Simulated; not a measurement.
# Screening in YPO4 (I4_1/amd), part 2 of 2

Aim: the electronic dielectric constant of YPO4 (I4_1/amd) by perturbation theory, a sum over states and the RPA step of G0W0.

Linear response on r2SCAN, plane waves, PAW. Known limits of the many-body steps: not at the basis limit; no spin-orbit coupling.

So far. Step 2 (Response to a homogeneous field): One over ε∞ averages 0.32, somewhat over the quarter of exact exchange in PBE0. Step 3 (Independent-particle spectrum): The sum gives ε∞ = 3.08 and 3.37 without local fields.

The database entry behind the starting cell differs from later determinations by our own check (impure mineral, about 0.2 % long), so it need not match the best structure at ambient conditions.

## 3. Independent-particle spectrum (continued)

Level of this step: independent-particle optics on r2SCAN, plane waves, PAW.

The loss function has structure finer than the step of the table below, so its rows give means over 0.5 eV, whole bins alone (the curve runs from 0 to 25 eV). Peaks (eV: height): xx=yy 15.50: 0.526, 21.90: 0.912, 23.90: 1.10; zz 11.80: 0.408, 16.50: 0.883, 23.00: 1.13.

Independent particles, no local fields, Gaussian width 0.2 eV. The loss function by photon energy; means over each step:

| photon energy (eV) | xx=yy | zz |
| --- | --- | --- |
| 6.0 | 0 | 0 |
| 6.5 | 0.00196 | 1.6e-4 |
| 7.0 | 0.0361 | 0.0181 |
| 7.5 | 0.0629 | 0.0645 |
| 8.0 | 0.0612 | 0.0462 |
| 8.5 | 0.0865 | 0.0708 |
| 9.0 | 0.136 | 0.129 |
| 9.5 | 0.169 | 0.122 |
| 10.0 | 0.173 | 0.191 |
| 10.5 | 0.154 | 0.233 |
| 11.0 | 0.204 | 0.237 |
| 11.5 | 0.266 | 0.299 |
| 12.0 | 0.271 | 0.365 |
| 12.5 | 0.250 | 0.247 |
| 13.0 | 0.289 | 0.218 |
| 13.5 | 0.286 | 0.249 |
| 14.0 | 0.300 | 0.346 |
| 14.5 | 0.393 | 0.349 |
| 15.0 | 0.457 | 0.406 |
| 15.5 | 0.501 | 0.412 |
| 16.0 | 0.437 | 0.423 |
| 16.5 | 0.471 | 0.772 |
| 17.0 | 0.439 | 0.616 |
| 17.5 | 0.432 | 0.454 |
| 18.0 | 0.374 | 0.406 |
| 18.5 | 0.434 | 0.474 |
| 19.0 | 0.418 | 0.493 |
| 19.5 | 0.354 | 0.461 |
| 20.0 | 0.433 | 0.628 |
| 20.5 | 0.509 | 0.762 |
| 21.0 | 0.665 | 0.755 |
| 21.5 | 0.784 | 0.836 |
| 22.0 | 0.890 | 0.979 |
| 22.5 | 0.850 | 1.11 |
| 23.0 | 0.799 | 1.12 |
| 23.5 | 0.958 | 1.08 |
| 24.0 | 1.04 | 0.985 |
| 24.5 | 0.679 | 0.843 |

Independent particles, no local fields, Gaussian width 0.2 eV. The ε₁ by photon energy:

| photon energy (eV) | xx=yy | zz |
| --- | --- | --- |
| 0 | 3.04 | 3.33 |
| 1 | 3.05 | 3.35 |
| 2 | 3.10 | 3.41 |
| 3 | 3.18 | 3.51 |
| 4 | 3.32 | 3.69 |
| 5 | 3.55 | 3.97 |
| 6 | 3.99 | 4.51 |
| 7 | 5.36 | 6.53 |
| 8 | 4.76 | 6.13 |
| 9 | 3.72 | 3.32 |
| 10 | 2.76 | 1.04 |
| 11 | 2.07 | 1.40 |
| 12 | 1.77 | 1.16 |
| 13 | 1.48 | 2.07 |
| 14 | 1.23 | 0.505 |
| 15 | 0.620 | 0.402 |
| 16 | 0.997 | -0.245 |
| 17 | 1.07 | 0.705 |
| 18 | 1.31 | 1.11 |
| 19 | 1.11 | 0.585 |
| 20 | 0.406 | -0.0811 |
| 21 | -0.0132 | 0.248 |
| 22 | 0.284 | 0.0894 |
| 23 | 0.438 | 0.300 |
| 24 | 0.411 | 0.484 |
| 25 | 0.717 | 0.742 |

## 4. RPA screening from the G0W0 run

G0W0 replaces the xc potential by the self-energy, built once from these orbitals. Only a window of levels is corrected, while the sums run over the empty bands that the input names.

This step: G0W0 on r2SCAN, plane waves, PAW.

input.yaml reads:

```yaml
crystal:
  lattice:
    - [-3.44735, 3.44735, 3.0138]
    - [3.44735, -3.44735, 3.0138]
    - [3.44735, 3.44735, -3.0138]
  atoms:
    - { symbol: "Y", position: [0.75, 0.25, 0.5] }
    - { symbol: "Y", position: [0.0, 0.0, 0.0] }
    - { symbol: P, position: [0.5, 0.5, 0.0] }
    - { symbol: P, position: [0.25, 0.75, 0.5] }
    - { symbol: O, position: [0.1661, 0.3408, 0.8253] }
    - { symbol: O, position: [0.0908, 0.7655, 0.6747] }
    - { symbol: O, position: [0.5155, 0.3408, 0.1747] }
    - { symbol: O, position: [0.0908, 0.4161, 0.3253] }
    - { symbol: O, position: [0.5839, 0.9092, 0.6747] }
    - { symbol: O, position: [0.6592, 0.8339, 0.1747] }
    - { symbol: O, position: [0.2345, 0.9092, 0.3253] }
    - { symbol: O, position: [0.6592, 0.4845, 0.8253] }
kpoints:
  mp_grid: { grid: [4, 4, 4] }
hamiltonian:
  xc: r2scan
scf:
  occupations: { method: fixed }
gw:
  n_empty_bands: 658
  ecut_chi: 160.0
  qp_bands: [v4, c4]
  qp_kpoints: band_edges
  screening: { model: contour_deformation }
```

Started as:

```console
$ dft run input.yaml --threads 24 --pin off --max-ram 82944MiB --backend cuda --events-out ev --progress --plain --runs-dir out --devices 1 --max-vram 78GiB
```

Numbers of over 12 decimals in the logs are rounded to 6 here.

Output:

```text
GPUs: using 1 of 1 available (devices: 1).
[...]
Crystal: 12 atoms, lattice volume = 143.267 Å³
Basis set: ecut = 500 eV, 3683 PW (Γ), exchange–correlation on 180×180×180 points (64 copies of the dense FFT grid, shifted against one another)
Bands: 52, of which v1, the nominal top of the filled ones, is band 40 counted from 1 (39 counted from 0)
Symmetry: 16 space group operations
[...]
k-points: 13 of 64
[...]
5    42     13.5031    -8.7211    -4.7377   -14.7485  0.8427    14.8060    14.7928  root
     5    43     14.0617    -9.9112    -4.5062   -15.6998  0.8439    15.3556    15.3441  root
[...]
11    41     13.3703    -8.9995    -4.5577   -14.8140  0.8433    14.6391    14.6272  root
    11    42     13.3703    -8.9995    -4.5577   -14.8140  0.8433    14.6391    14.6272  root
    11    43     14.1142    -9.8595    -4.5588   -15.7116  0.8436    15.4195    15.4075  root
    11    44     14.1142    -9.8595    -4.5588   -15.7116  0.8436    15.4195    15.4075  root
[key lines of the parts left out:]
SCF converged after 7 iterations
```

It took 16 s on 1 × NVIDIA GB200 (shared by 2 runs) with 24 threads of Arm Neoverse V2, shared host; peak memory 3.3 GiB; 52 s of CPU time.

Numbers from this step:

```
bands summed                                 : 698
RPA ε∞ on this mesh (eigenvalues)            : 2.804, 2.804, 3.129
plane waves in the screening matrix          : 663
G0W0 gap on the mesh                         : 8.882 eV
k of the valence top                         : 0, 0, 0
k of the conduction bottom                   : 0, 0, 0.25
starting gap on the mesh                     : 6.630 eV
least direct G0W0 gap on the computed points : 8.946 eV
```

The gap on the mesh goes from 6.63 eV to 8.88 eV, a correction of +2.25 eV. Between the two edge states, bare exchange in place of the xc potential would open the gap by 10.88 eV, and correlation takes back 8.63 eV.

Mean over the mesh in bins of 0.25 1/Å. Static inverse dielectric function, diagonal against length of q+G:

| length of q+G (Å⁻¹) | static inverse dielectric function, diagonal |
| --- | --- |
| 0.34 | 0.359 |
| 0.56 | 0.388 |
| 0.78 | 0.424 |
| 1.22 | 0.510 |
| 1.49 | 0.565 |
| 1.75 | 0.616 |
| 2.01 | 0.663 |
| 2.25 | 0.703 |
| 2.76 | 0.774 |
| 3.01 | 0.804 |
| 3.26 | 0.829 |
| 3.50 | 0.850 |
| 3.75 | 0.868 |
| 4.00 | 0.884 |
| 4.50 | 0.910 |
| 4.75 | 0.922 |
| 5.00 | 0.932 |
| 5.25 | 0.942 |
| 5.50 | 0.950 |
| 6.00 | 0.965 |
| 6.25 | 0.971 |
| 6.43 | 0.974 |

## 5. The values together

Times are wall times on 1 × NVIDIA GB200 (shared by 2 runs) with 24 threads of Arm Neoverse V2, shared host, good to a factor of about two.

| method | mesh | ε∞, low | middle | high | mean | time |
| --- | --- | --- | --- | --- | --- | --- |
| perturbation theory (local fields and xc kernel) | 6×6×6 | 3.00 | 3.00 | 3.36 | 3.12 | 9.6 s |
| sum over states (no local fields) | 6×6×6 | 3.08 | 3.08 | 3.37 | 3.18 | 6.3 s |
| RPA with local fields, on the GW mesh | 4×4×4 | 2.80 | 2.80 | 3.13 | 2.91 | 16 s |

## 6. What came out

* perturbation theory (local fields and xc kernel): 3.00, 3.00, 3.36
* sum over states (no local fields): 3.08, 3.08, 3.37
* RPA with local fields, on the GW mesh: 2.80, 2.80, 3.13

What this shows: Mean Born effective charge: Y1 3.91, P3 3.73, O5 -1.91 e. The most distinct maxima of the ε₂ (xx=yy) lie at 8.7, 10.8, 12.5 and 19.7 eV, the highest at 10.8 eV. The most distinct maxima of the loss function (xx=yy) lie at 15.5, 21.9 and 23.9 eV, the highest at 23.9 eV. The sum without local fields gives 3.18 in the mean against 3.12 by perturbation theory; local fields lower ε∞ and the xc kernel gives part of it back, though the sum also carries the error of its own mesh. The RPA values on the 4×4×4 mesh average 0.93 times those of perturbation theory (means 2.91 and 3.12). Without the xc kernel RPA should lie a little lower, as the mean does. r2SCAN usually puts the gap too low, which tends to raise ε∞. Ions are clamped, so the lattice part of the static constant is not in these numbers.

[Paths, hosts, dates, memory and timing lines, banners, echoed tables and standing remarks are left out of the program output.]

[Logs are printed without paths, hosts, clocks, repeated set-up lines and the standing remarks that a program may print on its own settings, such as how far it seeks lower states.]

[Runs of the session that timed out or met a known fault of the program may be left out.]

[Cells called generated may have been cut or substituted from an entry of the Crystallography Open Database or the Materials Project.]

[Hosts, paths, dates, database ids (printed as entryN), source tags and the programs' standing remarks are cut or masked in the printed files.]
